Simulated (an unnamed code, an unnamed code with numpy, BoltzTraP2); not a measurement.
# CdCl2: band edges, effective masses and transport, part 3 of 4

Aim: where do the bands of CdCl2 have their extrema, how heavy are electrons and holes, and what Seebeck coefficient follows?

unnamed code; DFT PBEsol, scalar-relativistic, plane waves, PAW.

So far, gap on the ground-state mesh (eV): step 2 (a first look on a coarse mesh) 2.84; step 3 (relaxing the structure) 3.11; step 4 (tighter thresholds) 3.12; step 6 (effective masses) 3.12.

### Step 7. Transport from the interpolated bands

Boltzmann transport with one relaxation time: doping only moves the chemical potential, and τ drops out of the Seebeck and Hall coefficients.

This step: DFT PBEsol, scalar-relativistic, plane waves, PAW (unnamed code with numpy post-processing).

Numbers from this step:

* hole density-of-states mass at 300 K: 4.84 m_e, all valleys
* electron density-of-states mass at 300 K: 0.405 m_e, all valleys; rough where light
* gap used: 3.123 eV

Rigid bands, constant relaxation time; rows that the mesh does not resolve are left out. Transport, by row, the first 40 of 42 rows:

```
T (K)  doping (cm^-3, + holes)  mu - E_VBM (eV)  S x (uV/K)  S y (uV/K)  S z (uV/K)  sigma/tau x (1/(Ω m s))  sigma/tau y (1/(Ω m s))  sigma/tau z (1/(Ω m s))  kappa_e/tau x (W/(m K s))  kappa_e/tau y (W/(m K s))  kappa_e/tau z (W/(m K s))  S² sigma/tau x (W/(m K² s))  S² sigma/tau y (W/(m K² s))  S² sigma/tau z (W/(m K² s))  R_H, B along z (cm³/C)  Lorenz number (1e-8 V²/K²)  conductivity mass (m_e)  minority/majority carriers  mean S with tau ~ 1/DOS (uV/K)
  300                 -1.00e21            3.821       -13.1       -13.1         -11                  4.52e19                  4.52e19                  3.75e19                    3.26e14                    3.26e14                    2.75e14                       7.70e9                       7.78e9                       4.52e9                 -0.0061                        2.41                    0.661                    1.70e-65                            -1.7
  300                 -3.00e20            3.478       -29.5       -29.5       -28.2                  1.70e19                  1.70e19                  1.50e19                    1.20e14                    1.20e14                    1.06e14                      1.48e10                      1.48e10                      1.19e10                 -0.0206                        2.36                    0.517                    3.40e-59                           -12.9
  300                  1.00e17            0.204       906.9       906.9       894.9                  1.18e15                  1.18e15                  7.95e14                     7.29e9                     7.29e9                     4.85e9                       9.69e8                       9.69e8                       6.37e8                    53.4                        2.06                     2.68                    5.90e-48                           826.2
  300                  1.00e18           0.1444       708.5       708.5       696.6                  1.18e16                  1.18e16                  7.95e15                    7.29e10                    7.29e10                    4.85e10                       5.91e9                       5.91e9                       3.86e9                    5.34                        2.06                     2.68                    5.90e-50                           627.8
  300                  3.00e18            0.116       613.9       613.9         602                  3.53e16                  3.53e16                  2.38e16                    2.19e11                    2.19e11                    1.46e11                      1.33e10                      1.33e10                       8.64e9                    1.78                        2.06                     2.68                    6.50e-51                           533.2
  300                  1.00e19           0.0846       510.5       510.5       498.7                  1.18e17                  1.18e17                  7.93e16                    7.30e11                    7.30e11                    4.85e11                      3.07e10                      3.07e10                      1.97e10                   0.532                        2.06                     2.69                    5.80e-52                           429.8
  300                  3.00e19           0.0556       416.7       416.7       405.4                  3.53e17                  3.53e17                  2.37e17                    2.19e12                    2.19e12                    1.45e12                      6.12e10                      6.13e10                      3.89e10                   0.176                        2.06                     2.69                    6.30e-53                           336.2
  300                  1.00e20           0.0224       315.9         316       306.2                  1.17e18                  1.17e18                  7.77e17                    7.33e12                    7.33e12                    4.79e12                      1.17e11                      1.17e11                      7.28e10                  0.0514                        2.08                     2.71                    5.20e-54                             236
  300                  3.00e20          -0.0115       229.6       229.6       222.9                  3.46e18                  3.46e18                  2.25e18                    2.20e13                    2.20e13                    1.39e13                      1.82e11                      1.82e11                      1.12e11                   0.016                        2.11                     2.77                    4.70e-55                           151.4
  300                  1.00e21          -0.0586       149.6       149.6       145.8                  1.09e19                  1.09e19                  6.95e18                    7.18e13                    7.18e13                    4.15e13                      2.44e11                      2.44e11                      1.48e11                 0.00409                        2.15                     2.94                    2.30e-56                            77.6
  600                 -1.00e21            3.815       -30.1         -30       -25.8                  4.46e19                  4.46e19                  3.71e19                    6.41e14                    6.41e14                    5.22e14                      4.03e10                      4.03e10                      2.47e10                -0.00612                        2.38                    0.669                    9.00e-33                            -4.7
  600                 -3.00e20             3.47       -59.4       -59.4       -57.9                  1.67e19                  1.67e19                  1.47e19                    2.29e14                    2.29e14                    2.00e14                      5.88e10                      5.88e10                      4.92e10                 -0.0208                        2.28                    0.528                    2.40e-29                           -29.4
  600                 -1.00e20            3.289      -109.1      -109.1      -107.9                  6.16e18                  6.16e18                  5.50e18                    7.79e13                    7.79e13                    6.91e13                      7.33e10                      7.33e10                      6.40e10                 -0.0625                         2.1                    0.475                    2.40e-27                           -66.9
  600                 -3.00e19            3.173      -188.8      -188.9      -187.7                  1.94e18                  1.94e18                  1.74e18                    2.27e13                    2.27e13                    2.02e13                      6.91e10                      6.91e10                      6.13e10                  -0.209                        1.95                    0.452                    7.50e-26                          -130.1
  600                 -1.00e19            3.099        -275      -275.1      -273.9                  6.56e17                  6.56e17                  5.92e17                    7.42e12                    7.41e12                    6.62e12                      4.97e10                      4.97e10                      4.44e10                  -0.626                        1.88                    0.444                    9.40e-25                          -210.6
  600                 -3.00e18             3.03      -375.6      -375.7      -374.5                  1.98e17                  1.98e17                  1.79e17                    2.20e12                    2.20e12                    1.97e12                      2.80e10                      2.80e10                      2.51e10                   -2.08                        1.85                    0.441                    1.20e-23                          -309.2
  600                 -1.00e18            2.971      -469.4      -469.5      -468.3                  6.62e16                  6.62e16                  5.97e16                    7.33e11                    7.32e11                    6.55e11                      1.46e10                      1.46e10                      1.31e10                   -6.25                        1.84                     0.44                    1.10e-22                          -402.4
  600                 -1.00e17            2.852      -667.4      -667.5      -666.3                  6.62e15                  6.62e15                  5.98e15                    7.32e10                    7.31e10                    6.54e10                       2.95e9                       2.95e9                       2.65e9                   -62.5                        1.84                     0.44                    1.10e-20                          -600.2
  600                  1.00e17           0.4765        1020        1020        1002                  9.84e14                  9.85e14                  5.94e14                    1.02e10                    1.02e10                     5.36e9                       1.02e9                       1.02e9                       5.96e8                    38.3                        1.68                      3.3                    1.10e-20                           937.2
  600                  1.00e18           0.3575       821.7       821.7       803.5                  9.84e15                  9.84e15                  5.94e15                    1.02e11                    1.02e11                    5.36e10                       6.64e9                       6.65e9                       3.83e9                    3.83                        1.68                      3.3                    1.10e-22                           738.8
  600                  3.00e18           0.3006         727         727       708.8                  2.95e16                  2.95e16                  1.78e16                    3.06e11                    3.06e11                    1.61e11                      1.56e10                      1.56e10                       8.95e9                    1.28                        1.68                      3.3                    1.20e-23                           644.2
  600                  1.00e19           0.2383       623.4       623.4       605.2                  9.84e16                  9.84e16                  5.94e16                    1.02e12                    1.02e12                    5.35e11                      3.82e10                      3.82e10                      2.17e10                   0.383                        1.68                      3.3                    1.10e-24                           540.5
  600                  3.00e19           0.1812         529         529       510.7                  2.95e17                  2.95e17                  1.78e17                    3.06e12                    3.06e12                    1.60e12                      8.25e10                      8.25e10                      4.64e10                   0.127                        1.68                      3.3                    1.20e-25                           446.3
  600                  1.00e20            0.118       426.1       426.1       407.9                  9.79e17                  9.80e17                  5.89e17                    1.02e13                    1.02e13                    5.31e12                      1.78e11                      1.78e11                      9.79e10                  0.0377                        1.68                     3.32                    1.10e-26                             344
  600                  3.00e20           0.0586       333.8       333.8       315.5                  2.91e18                  2.91e18                  1.74e18                    3.01e13                    3.01e13                    1.57e13                      3.24e11                      3.24e11                      1.73e11                  0.0122                        1.67                     3.36                    1.20e-27                           253.4
  600                  1.00e21          -0.0122       237.4       237.4       218.2                  9.38e18                  9.39e18                  5.49e18                    9.63e13                    9.64e13                    4.98e13                      5.29e11                      5.29e11                      2.61e11                 0.00333                        1.67                     3.49                    8.80e-29                           162.9
  900                 -1.00e21            3.805       -45.3       -45.3       -37.7                  4.40e19                  4.40e19                  3.63e19                    9.28e14                    9.28e14                    7.19e14                      9.05e10                      9.05e10                      5.16e10                -0.00615                         2.3                     0.68                    1.10e-21                            -7.9
  900                 -3.00e20            3.457         -87         -87       -84.3                  1.63e19                  1.63e19                  1.43e19                    3.20e14                    3.20e14                    2.73e14                      1.24e11                      1.24e11                      1.02e11                 -0.0208                        2.16                     0.54                    3.20e-19                           -46.1
  900                 -1.00e20            3.266      -149.9      -149.8      -147.9                  5.96e18                  5.96e18                  5.30e18                    1.07e14                    1.07e14                    9.36e13                      1.34e11                      1.34e11                      1.16e11                 -0.0626                        1.99                    0.491                    1.10e-17                           -98.4
  900                 -3.00e19            3.128      -238.7      -238.7      -236.9                  1.86e18                  1.86e18                  1.66e18                    3.17e13                    3.17e13                    2.78e13                      1.06e11                      1.06e11                      9.33e10                  -0.209                        1.88                    0.471                    2.20e-16                          -177.5
  900                 -1.00e19            3.029      -328.5      -328.6      -326.8                  6.28e17                  6.28e17                  5.62e17                    1.05e13                    1.05e13                    9.20e12                      6.78e10                      6.78e10                      6.01e10                  -0.627                        1.84                    0.465                    2.40e-15                          -263.8
  900                 -3.00e18            2.931      -430.5      -430.6      -428.8                  1.89e17                  1.89e17                  1.70e17                    3.13e12                    3.13e12                    2.75e12                      3.51e10                      3.51e10                      3.12e10                   -2.09                        1.83                    0.463                    2.80e-14                          -364.5
  900                 -1.00e18            2.845      -524.7      -524.7        -523                  6.32e16                  6.32e16                  5.66e16                    1.04e12                    1.04e12                    9.16e11                      1.74e10                      1.74e10                      1.55e10                   -6.27                        1.82                    0.462                    2.60e-13                          -458.3
  900                 -1.00e17            2.665      -722.9      -722.9      -721.2                  6.32e15                  6.32e15                  5.67e15                    1.04e11                    1.04e11                    9.16e10                       3.30e9                       3.30e9                       2.95e9                   -62.7                        1.82                    0.462                    2.60e-11                          -656.3
  900                  1.00e17           0.7745        1070        1070        1056                  8.50e14                  8.51e14                  4.72e14                    1.05e10                    1.05e10                     6.28e9                       9.74e8                       9.75e8                       5.27e8                    32.1                         1.4                     3.89                    2.60e-11                            1008
  900                  1.00e18           0.5959       872.1       872.1       857.5                  8.50e15                  8.51e15                  4.72e15                    1.05e11                    1.05e11                    6.28e10                       6.47e9                       6.47e9                       3.47e9                    3.21                         1.4                     3.89                    2.60e-13                           809.8
  900                  3.00e18           0.5107       777.4       777.4       762.8                  2.55e16                  2.55e16                  1.42e16                    3.16e11                    3.16e11                    1.88e11                      1.54e10                      1.54e10                       8.24e9                    1.07                         1.4                     3.89                    2.90e-14                           715.1
  900                  1.00e19           0.4173       673.7       673.7       659.1                  8.50e16                  8.50e16                  4.72e16                    1.05e12                    1.05e12                    6.28e11                      3.86e10                      3.86e10                      2.05e10                    0.32                         1.4                     3.89                    2.60e-15                           611.5
  900                  3.00e19           0.3319       579.1       579.1       564.5                  2.55e17                  2.55e17                  1.42e17                    3.16e12                    3.16e12                    1.88e12                      8.55e10                      8.55e10                      4.51e10                   0.107                         1.4                     3.89                    2.90e-16                             517
  900                  1.00e20           0.2379       475.7       475.6       461.1                  8.48e17                  8.48e17                  4.70e17                    1.05e13                    1.05e13                    6.27e12                      1.92e11                      1.92e11                      9.99e10                  0.0318                         1.4                      3.9                    2.60e-17                           414.1
```

Mean of the diagonal. The Seebeck coefficient by p-type doping:

```
p-type doping (cm^-3)  300 K (μV/K)  600 K (μV/K)  900 K (μV/K)
               1.0e17           903          1014          1066
               1.0e18           704           816           867
               3.0e18           610           721           773
               1.0e19           507           617           669
               3.0e19           413           523           574
               1.0e20           313           420           471
               3.0e20           227           328           377
               1.0e21           148           231           276
```

The density of states has structure finer than the step of the table below, so its rows give means over 0.2 eV, whole bins alone (the curve runs from -1.5 to 4.62 eV). Peaks (eV: height): -1.42: 5.01, -1.02: 7.26, -0.34: 7.04, -0.18: 9.39, 4.54: 1.70.

Density of states against energy, zero at the valence-band maximum; means over each step:

```
energy (eV)  density of states (states/eV/cell)
       -1.4                                3.96
       -1.2                                4.48
       -1.0                                6.35
       -0.8                                6.05
       -0.6                                6.01
       -0.4                                6.23
       -0.2                                6.42
        0.0                               0.827
        0.2                                   0
        0.4                                   0
        0.6                                   0
        0.8                                   0
        1.0                                   0
        1.2                                   0
        1.4                                   0
        1.6                                   0
        1.8                                   0
        2.0                                   0
        2.2                                   0
        2.4                                   0
        2.6                                   0
        2.8                                   0
        3.0                                   0
        3.2                              0.0418
        3.4                               0.107
        3.6                               0.165
        3.8                               0.240
        4.0                               0.333
        4.2                               0.498
        4.4                               0.860
```

Settings: bands on 10×10×6 points, 1617 star functions (5 a point), sums on 48×48×33; no shift of the gap.

The thermal density-of-states mass of electrons, 0.41 mₑ, agrees with 0.40 mₑ from the curvature and the valley count.

Wall times in the study that this comes from, which may hold more runs than are used here (unnamed code, PBEsol, CdCl2, 3 atoms, cutoff 420 eV), all on 2 threads of Intel Xeon Platinum 8259CL at 2.50GHz (Skylake/Cascade Lake), shared host:

| run | k-mesh | dense mesh | runs | wall time |
| --- | --- | --- | --- | --- |
| SCF | 4×4×4 | – | 1 | 2.5 s |
| cell relaxation | 6×6×6 | – | 2 | 40 to 80 s each |
| SCF, dense-mesh levels and bands, from a saved state | 6×6×6 | 10×10×6 | 1 | 26 s |
| SCF and states at listed k-points, from a saved state | 6×6×6 | – | 1 | 14 s |

(Continued in part 4 of 4.)

[Launcher and loader lines and one remark on files are left out of these logs.]

[Logs are printed without paths, hosts, clocks, repeated set-up lines and the standing remarks that a program may print on its own settings, such as how far it seeks lower states.]

[Hosts, paths, dates, database ids (printed as entryN), source tags and the programs' standing remarks are cut or masked in the printed files.]
